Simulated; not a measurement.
# Calculated records

**MgB2 (P6/mmm) as a reference phase**

The structure is hexagonal, space group P6/mmm (No. 191). The conventional cell has a = 3.071 Å, b = 3.071 Å, c = 3.509 Å, α = 90.00°, β = 90.00°, γ = 120.00°. Mg has 12 B at 2.49 Å nearest. Nearest to B lie 3 B at 1.77 Å and 6 Mg at 2.49 Å. Farther neighbours are not listed.

```
Mg B
1.0
     3.07056    0.00000    0.00000
    -1.53528    2.65919    0.00000
     0.00000    0.00000    3.50896
Mg B
1 2
Direct
  0.00000 0.00000 0.00000
  0.66667 0.33333 0.50000
  0.33333 0.66667 0.50000
```

```
method                                                          : plane-wave PAW DFT, r2SCAN; relaxation of a reference phase for chemical potentials; PAW set soft_1
program                                                         : unnamed code
settings                                                        : cutoff 500 eV, 14×14×11 k-mesh, smearing width 0.05 eV, PAW set soft 1
cost                                                            : 1 run, 5.4 s in all on 4 threads of Arm Neoverse V2, shared host (the runs of this entry)
formation energy from Mg (hcp) and B (alpha-rhombohedral (B12)) : -0.178 eV/atom
volume per atom, start and end                                  : 9.53 and 9.55 Å³
cell vectors at the end, lengths                                : 3.071, 3.071, 3.509 Å
```

The cell grew by 0.2 % in volume. The energy per atom is on the program's own zero and has a meaning only in differences between runs alike.

**The energy per atom of InOF (Fddd)**

Symmetry: Fddd, No. 70, orthorhombic system. The conventional cell has a = 7.057 Å, b = 8.399 Å, c = 10.225 Å, α = 90.00°, β = 90.00°, γ = 90.00°. Nearest to In lie 2 F at 2.14 Å and 4 O at 2.15 to 2.19 Å. O has 4 In at 2.15 to 2.19 Å nearest. Nearest to F lie 2 In at 2.14 Å. Farther neighbours and most contacts between anions are not listed.

```
method                                                                                  : plane-wave PAW DFT, r2SCAN; relaxation of a reference phase for chemical potentials; PAW set soft_1
program                                                                                 : unnamed code
settings                                                                                : cutoff 500 eV, 6×6×6 k-mesh, smearing width 0.01 eV, PAW set soft 1
cost                                                                                    : 1 run, 33 s in all on 4 threads of Arm Neoverse V2, shared host (the runs of this entry)
formation energy from In (body-centred tetragonal), O (O2 molecule) and F (F2 molecule) : -2.297 eV/atom
volume per atom, start and end                                                          : 12.67 and 12.63 Å³
cell vectors at the end, lengths                                                        : 6.616, 6.212, 5.485 Å
```

The cell shrank by 0.4 % in volume. The energy per atom is on the program's own zero and has a meaning only in differences between runs alike.

### The energy per atom of AsO2 (Pnma)

Symmetry: Pnma, No. 62, orthorhombic system. The conventional cell has a = 8.656 Å, b = 5.262 Å, c = 7.275 Å, α = 90.00°, β = 90.00°, γ = 90.00°. As has 3 O at 1.82 to 1.85 Å nearest. Nearest to As lie 4 O at 1.64 to 1.73 Å. O has 1 As at 1.64 Å nearest. Nearest to O lie 2 As at 1.73 to 1.85 Å. Nearest to O lie 2 As at 1.73 to 1.82 Å. Farther neighbours and most contacts between anions are not listed.

```
method                                                           : plane-wave PAW DFT, PBEsol; relaxation of a reference phase for chemical potentials; PAW set soft_1
program                                                          : unnamed code
settings                                                         : cutoff 420 eV, 3×5×4 k-mesh, smearing width 0.01 eV, PAW set soft 1
cost                                                             : 1 run, 79 s in all on 4 threads of Arm Neoverse V2, shared host (the runs of this entry)
formation energy from As (grey arsenic (A7)) and O (O2 molecule) : -1.179 eV/atom
volume per atom, start and end                                   : 13.78 and 13.80 Å³
cell vectors at the end, lengths                                 : 8.656, 5.262, 7.275 Å
```

The cell grew by 0.2 % in volume. First to last step the energy falls by 0.025 eV, across changes of basis; the largest move, 0.047 Å, is that of As4 and 3 other atoms alike.

[Logs are printed without paths, hosts, clocks, repeated set-up lines and the standing remarks that a program may print on its own settings, such as how far it seeks lower states.]

[Hosts, paths, dates, database ids (printed as entryN), source tags and the programs' standing remarks are cut or masked in the printed files.]
